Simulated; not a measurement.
# P_Si in SiC (F-43m), charge −1, part 2 of 2

How does the lattice of SiC (F-43m) respond to P_Si at charge −1, and which states lie at the filling edge? The model is a cell of 54 host atoms with 1 Si taken out and 1 P put in.

Plane-wave PAW DFT, r2SCAN; relaxation and single points of a defect supercell at fixed charge in a uniform background.

So far: The structure; Relaxation, r2SCAN.

### 3. Levels and charges at this geometry

Level of this step: plane-wave PAW DFT, r2SCAN; single point of a charged defect supercell on the structure relaxed with r2SCAN; PAW set soft_1.

This run also reports how far each state near the gap is spread.

The input, qm1.point/input.yaml:

```yaml
crystal:
  checkpoint: "../qm1.relax.run"
  host: checkpoint
total_charge: -1
basis:
  ecutwfc: 500
  xc_grid: 2
hamiltonian:
  xc: r2scan
  pseudopotentials: { kind: paw, paw: { folder: soft_1 } }
kpoints:
  mp_grid: { grid: [2, 2, 2], shift: [0.5, 0.5, 0.5] }
scf:
  occupations: { method: fixed }
  max_iter: 60
output:
  forces: true
  eigenvalues: true
  charged_corrections:
    epsilon: 7.06
    static_epsilon: 10.43
    defect_position: [0.333333, 0.666667, 0.666667]
  eigenstates: { localisation: true }
  populations: true
  band_densities: [{ bands: [v1, v1] }, { bands: [c1, c1] }]
  write_density: true
  write_potential: true
  volumetric_format: npy
  elf: true
checkpoint:
  read: "../qm1.relax.run"
  write: "../qm1.point.run"
  compress: false
  write_wavefunctions: false
  write_every: 100000
```

The run is started by

```bash
> dft run input.yaml --threads 4 --pin off --max-ram 7536MiB --backend cpu --events-out ev --progress --plain --runs-dir out
```

Numbers of over 12 decimals in the logs are rounded to 6 here.

Output:

```text
[...]
crystal.checkpoint: the structure is that of <dir>, a `relax` run, at its step 11: its result, under r2scan at a charge of -1 e; 54 atoms read, 0 with a starting moment; crystal.structure_sha256 for this input is
[...]
Crystal: 54 atoms, lattice volume = 558.142 Å³
Basis set: ecut = 500 eV, 14163 PW (Γ), exchange–correlation on 144×144×144 points (8 copies of the dense FFT grid, shifted against one another)
Bands: 163, of which v1, the nominal top of the filled ones, is band 109 counted from 1 (108 counted from 0)
Symmetry: 1 space group operations
[...]
k-points: 4 of 8 (time reversal used)
[...]
SCF iter   1: F=—  HF=-24172.541059 eV  |F-HF|=—  |Δ(HF+E_count)|=         —  Δρ=1.27e-6  dr2=9.26e-9  dr2_τ=8.63e-10  ethr=1.34e-11  ⟨swp⟩=3.0  Hψ=1527  notcnv=0
[...]
SCF iter   2: F=-24172.541059 eV  HF=-24172.541059 eV  |F-HF|=1.52e-9  |Δ(HF+E_count)|=   2.27e-9  Δρ=7.85e-7  dr2=3.55e-9  dr2_τ=5.55e-11  ethr=4.25e-12  ⟨swp⟩=7.2  Hψ=3154  notcnv=0
SCF 1 converged in 2 iterations: F = -24172.541059 eV  dr2 = 3.55e-9
[...]
SCF converged after 2 iterations
Free energy (F): -24172.541059 eV
[...]
Internal energy: -24172.541059 eV  (E = F + TS)
E sigma→0 (E₀):  -24172.541059 eV
Fermi energy:    12.076590 eV
[...]
--- Forces (eV/Å), atoms counted from 1 ---
  atom   1  Si     0.00387087     0.00370822    -0.00050720
  atom   2  C     -0.00174250     0.00185369     0.00149056
  [... 10 atoms left out ...]
  atom  13  Si    -0.00439696    -0.00325163     0.00458510
  [... 4 atoms left out ...]
  atom  18  C     -0.00039417     0.00771796    -0.00092456
  [... 4 atoms left out ...]
  atom  23  Si     0.00544079    -0.00431041     0.00280538
  [... 1 atom left out ...]
  atom  25  Si     0.00075673     0.00187736    -0.00726775
  [... 4 atoms left out ...]
  atom  30  C      0.00156320    -0.00403083     0.00088741
  atom  31  Si     0.00723921     0.00345051     0.00089911
  [... 2 atoms left out ...]
  atom  34  C     -0.00347009     0.00315108    -0.00127442
  atom  35  P      0.01030460    -0.01316651     0.00000345
  atom  36  C     -0.00134474     0.00246285    -0.00698697
  [... 16 atoms left out ...]
  atom  53  Si     0.00282926     0.00563687     0.00392924
  [... 1 atom left out ...]
  max |Σ_I F_I| component: 6.93e-3 eV/Å
--- Charged-cell corrections in eV (Makov–Payne, q = -1.000 e, ε = 7.060 of the electrons, 10.430 with the ions) ---
[...]
E_corr1          = +0.357746  (monopole, q²α_M/2εL)
  F Makov-Payne    = n/a  (the rows are of the electrons' constant alone; dft place-levels tells what screens the charge)
[...]
--- Band table (eV) ---
[...]
[... further k-points left out ...]
--- Löwdin populations: 54 sites ---
  site symbol       q [e]
     0     Si      2.9722
     1      C      4.9851
  [... 10 atoms left out ...]
    12     Si      2.9851
  [... 4 atoms left out ...]
    17      C      4.9237
  [... 4 atoms left out ...]
    22     Si      2.9851
  [... 1 atom left out ...]
    24     Si      2.9850
  [... 4 atoms left out ...]
    29      C      4.9239
    30     Si      2.9852
  [... 2 atoms left out ...]
    33      C      4.9238
    34      P      3.7598
    35      C      4.9329
  [... 16 atoms left out ...]
    52     Si      2.9850
  [... 1 atom left out ...]
  spilling = 0.011354 (of n_electrons = 218.000000)
--- Band densities, each state counted as filled ---
  window                                       electrons  max residual (eV)  cut levels
  bands: [v1, v1]                               2.000000             3.5e-9           0
  bands: [c1, c1]                               2.000000             2.3e-5           0
```

The job ended after 24 s (4 threads of Arm Neoverse V1, shared host; peak memory 2.4 GiB).

States next to the filling edge at the first k-point, on the run's own zero (eigenstates.tsv). The participation number counts the atoms that a state is spread over, of 54; bands count from 0.

```
spin  band  energy (eV)  occupation  participation  largest share on  share
both   103        8.598        2.00           39.0               C10   0.04
both   104        8.705        2.00           41.3               C28   0.04
both   105        8.705        2.00           41.3               C16   0.04
both   106        9.239        2.00           39.2                C2   0.04
both   107        9.239        2.00           39.2               C44   0.04
both   108       12.077        2.00           48.0               P35   0.05
both   109       12.143        0.00           48.3               P35   0.04
both   110       12.145        0.00           48.4               P35   0.04
both   111       12.751        0.00           42.5               P35   0.06
both   112       12.924        0.00           49.8               P35   0.03
both   113       12.925        0.00           49.8               P35   0.03
```

Under r2SCAN at the first k-point of a 2×2×2 shifted mesh, the highest filled state is spread over 48 of 54 atoms, and the lowest empty one, 0.07 eV above it, is spread over 48 of 54 atoms.

Löwdin populations of the atoms near the centre, and their excess over far atoms of the same element, which can also hold differences between inequivalent host sites (the log counts sites from 0):

```
atom  distance from the centre (Å)  electrons  excess
 P35                          0.02      3.760       -
 C36                          1.82      4.933  -0.050
 C18                          1.83      4.924  -0.059
 C30                          1.84      4.924  -0.059
 C34                          1.84      4.924  -0.059
Si31                          3.08      2.985   0.012
Si23                          3.08      2.985   0.012
Si13                          3.08      2.985   0.012
```

Smooth density of the highest filled band in the ac plane at fractional y = 0.667, through the centre, with atoms of Si and P within 0.45 Å of it.

Ten steps, logarithmic in the rise over the least value, from '_' (0.09 × 1e-2 Å⁻³) to '@' (2.58 × 1e-2 Å⁻³), each cell a mean:
```
----++**********++..==++++++******--..==++++********
++::++****######**----++**********++::==++******####
++----++**##****++==::==++********++==--++++********
++====++****##**++======++++******++======++++******
++++++******####**++++**++++++****++======++++******
++++++++++++**####++++**++====++++==--======--==****
==----======++****++++++++==::--==--::==++==--::--==
..__::==++##%%##++--****++======--..::++****++++==--
::::++****%%@@@@%%++**##**********==--**####****##**
==::++####%%%%@@@@##++####****####++--++############
++::==**####%%%%%%##==****######****--==**########**
++----++**########++==++************==--++**********
==----==++**####**====++**++******++==--==++******++
==--------==++**++::--++++====++**++----======++++++
::..------::::----__--++++==--::----..::====--------
__..--====++++==..::==++++++++++--....==++++++++==::
::::++++********++::++************==::++**********++
==::++******####**====**********##++--++##########**
++--==****######**==::==++********++====**########**
++====++**######**++--==++++******++====++**######**
++====++++**####**++====++++++**++++====++****####**
++----====++**##**++==========++++++====++++++++****
--..::----::--==++==----====--::--------====----====
__::==++++++++--..__::======++==::__..====++++++==::
```
Columns run along a (9.2 Å), rows up along c (9.2 Å). Atoms in or near the plane, at fractional coordinates: Si at (0.00, 0.00), Si at (0.00, 0.33), Si at (0.00, 0.66), Si at (0.33, 0.00), Si at (0.33, 0.33), P at (0.33, 0.66), Si at (0.67, 0.00), Si at (0.67, 0.33), Si at (0.67, 0.66).

Smooth density of the lowest empty band in the ac plane at fractional y = 0.667, through the centre, with atoms of Si and P within 0.45 Å of it.

Ten steps, logarithmic in the rise over the least value, from '0' (0.06 × 1e-2 Å⁻³) to '9' (2.06 × 1e-2 Å⁻³), each cell a mean:
```
24666666436776543136766664
42467776535777665215676666
54146777654567765302566666
66524777766556776532456676
66654689878765677655665677
66665689977875467656776577
54566568976776445556787556
35677766678877543357787654
36888888769987766447887775
54789999868998777646888777
64578999866888777654677777
65347899875566777665467777
66643788876543567665545777
65664478865664256655654567
44566445654676424445665345
24566654346666543246666432
24677766446776655346776653
33677777655777665435777655
53467777765666666544667666
65446778777656666655566776
66655678878765667666666677
66665468877754467666765677
55566445665553035545665445
24566654345665310235666542
```
Columns run along a (9.2 Å), rows up along c (9.2 Å). Atoms in or near the plane, at fractional coordinates: Si at (0.00, 0.00), Si at (0.00, 0.33), Si at (0.00, 0.66), Si at (0.33, 0.00), Si at (0.33, 0.33), P at (0.33, 0.66), Si at (0.67, 0.00), Si at (0.67, 0.33), Si at (0.67, 0.66).

Electrostatic potential energy in the ac plane at fractional y = 0.667, through the centre, with atoms of Si and P within 0.45 Å of it. With pseudopotentials it is smooth inside the atoms' cores, unlike the true potential.

Values in eV, 13 rows by 16 columns, each cell a mean:
```
-18 -17   7  10  -6 -17 -21   2  10   2 -16 -20  -7  10   8 -12
  3   2   8  11  10   5   0   7  11  11   7   0   4  10  11   9
  7  -2   1   7   3   5   0  -1   8   4   5   5  -3   6   6   3
-14   0   1   0 -24 -22  -7   0   5 -15 -19 -10   2   5  -6 -22
-12 -16   8   7 -16 -27 -24   3   9  -5 -14 -17  -6  10   3 -18
 -9  -6   8  11   8  -6 -10   4  11  10   0 -10  -1  10  11   4
  8   1   7   9   8   8   1   2   9   8   9   6   1   9   9   8
 -8   0   1   2 -16 -12   0  -2   4 -10 -16  -3  -1   3  -3 -17
-11 -11   8   5 -18  -8 -17   5   8 -11 -12 -16  -2   9  -2 -18
-17 -13   7  11   2 -14 -17   3  10   7  -9 -18  -6   9  10  -4
  7   4   9  11  10   9   4   7  11  10  10   6   5  10  10  10
  1  -2   0   4  -7  -2   1  -3   6  -3  -5   3  -4   4   1  -8
-14  -5   7   2 -21 -12 -11   5   6 -15 -14 -15   2   7  -5 -19
```
Columns run along a (9.2 Å; values clipped at the 3rd and 97th percentile), rows up along c (9.2 Å). Atoms in or near the plane, at fractional coordinates: Si at (0.00, 0.00), Si at (0.00, 0.33), Si at (0.00, 0.66), Si at (0.33, 0.00), Si at (0.33, 0.33), P at (0.33, 0.66), Si at (0.67, 0.00), Si at (0.67, 0.33), Si at (0.67, 0.66).

From the caveats of place-levels on the r2SCAN run of this state at a 2×2×2 shifted mesh, each cut to its opening words:

- charge −1: it parts from the run at its places by a charge that spreads by about 2.9 Å along one vector (1.3 Å or more is wide), by its potential at epsilon 7.06, taken [...]
- charge −1: a band-filling correction moves a carrier to the host's band edge, which changes its energy by -0.970 eV
- charge −1: its alignment with the host at atomic sites is doubtful: the mean over the far sites moves by -0.1767 eV from their farther parts to their nearer, more than [...]

### 4. What came out

```
charge                                                                 : −1
total moment                                                           : none, the run has no spin polarisation
energy gained in the first finished relaxation of this state as set up : 2.13 eV, from the randomly displaced start
largest displacement from the ideal sites                              : 0.06 Å
neighbours of P35                                                      : C 1.83, C 1.83, C 1.83, C 1.84, Si 3.07, Si 3.07, Si 3.07, Si 3.09, Si 3.09, Si 3.09, Si 3.09, Si 3.09, Si 3.09, Si 3.10 Å
move of P35 off its site                                               : 0.02 Å
highest filled state at the first k-point                              : spread over 48 of 54 atoms
lowest empty state at the first k-point                                : 0.07 eV above it, spread over 48 of 54 atoms
```

What this shows: At charge −1 the cell relaxes by 2.13 eV from its start (a figure that depends in part on that start) in its first finished relaxation; after the last one (r2SCAN) atoms stand up to 0.06 Å from the ideal sites; at the first k-point the highest filled state is spread over 48 of 54 atoms and the lowest empty one lies 0.07 eV above it. place-levels (r2SCAN) holds charge −1 at 0 μB (lowest) and 2 μB (0.82 eV over the lowest), and puts (0/−1) at 1.74 eV (with band filling) (no change of the lowest state) above the valence top, with a gap of 1.71 eV. The energy fell by 2.130 eV from the randomly displaced start; against the sites as typed, C36 ends farthest off, by 0.06 Å, once the mean shift is taken out. Against a neutral run at the same places, place-levels reads the difference in charge as wide (2.94 Å where it is widest against the cell, wide from 1.31 Å); the carrier so read can be that of either run. Under r2SCAN at a 2×2×2 shifted mesh, the place-levels run that reads this state adds a band-filling term of -0.97 eV, which it does where it finds carriers beyond a band edge of the host. What this leaves open: r2SCAN makes the gap too small and tends to spread out bound carriers.

[Logs are printed without paths, hosts, clocks, repeated set-up lines and the standing remarks that a program may print on its own settings, such as how far it seeks lower states.]

[Hosts, paths, dates, database ids (printed as entryN), source tags and the programs' standing remarks are cut or masked in the printed files.]

[A defect's name tells the site on which it was built; relaxed atoms can leave that site.]

[For some hosts the program warned that the k-mesh of the response run may be too coarse for force constants and the static dielectric constant; such warnings are not shown here.]
